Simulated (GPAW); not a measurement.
An input for GPAW 26.7.0 (Cu2O (Cuprite)):

```python
import json
import numpy as np
from gpaw.mpi import world
from ase import Atoms
from gpaw import GPAW, PW, FermiDirac

atoms = Atoms(['Cu', 'Cu', 'Cu', 'Cu', 'O', 'O'],
    cell=[[4.2600000000, 0.0000000000, 0.0000000000],
      [0.0000000000, 4.2600000000, 0.0000000000],
      [0.0000000000, 0.0000000000, 4.2600000000]],
    scaled_positions=[[0.2500000000, 0.2500000000, 0.2500000000],
      [0.2500000000, 0.7500000000, 0.7500000000],
      [0.7500000000, 0.7500000000, 0.2500000000],
      [0.7500000000, 0.2500000000, 0.7500000000],
      [0.0000000000, 0.0000000000, 0.0000000000],
      [0.5000000000, 0.5000000000, 0.5000000000]],
    pbc=(True, True, True))
calc = GPAW(mode=PW(600),
    xc='PBE',
    kpts={'size': (6, 6, 6), 'gamma': True},
    occupations=FermiDirac(0.001),
    nbands=-9,
    convergence={'density': 1e-6, 'bands': -3},
    maxiter=100,
    txt='gs.txt')
atoms.calc = calc
res = {'energy': atoms.get_potential_energy()}
kpts = calc.get_ibz_k_points()
res['kpts'] = kpts
res['eigenvalues'] = [calc.get_eigenvalues(kpt=k) for k in range(len(kpts))]
res['n_electrons'] = calc.get_number_of_electrons()
calc.write('gs.gpw')

if world.rank == 0:
    with open('result.json', 'w') as f:
        json.dump(res, f, default=lambda x: x.tolist())
```

The database entry behind the starting cell differs from later determinations by our own check (0.1 to 0.3 % short, probably kX units), so it need not match the best structure at ambient conditions.

```sh
mpirun -n 8 gpaw python run.py
```

Question: Estimate wall time and host memory on 8 MPI ranks of Intel Xeon Platinum 8259CL at 2.50GHz (Skylake/Cascade Lake), shared host.

It took 15 s; on shared hardware allow 7.7 s to 31 s. Peak host memory was 1.4 GiB.

[Paths, hosts, dates, memory and timing lines, banners, echoed tables and standing remarks are left out of the program output.]

[Logs are printed without paths, hosts, clocks, repeated set-up lines and the standing remarks that a program may print on its own settings, such as how far it seeks lower states.]

[Runs of the session that timed out or met a known fault of the program may be left out.]

[Hosts, paths, dates, database ids (printed as entryN), source tags and the programs' standing remarks are cut or masked in the printed files.]
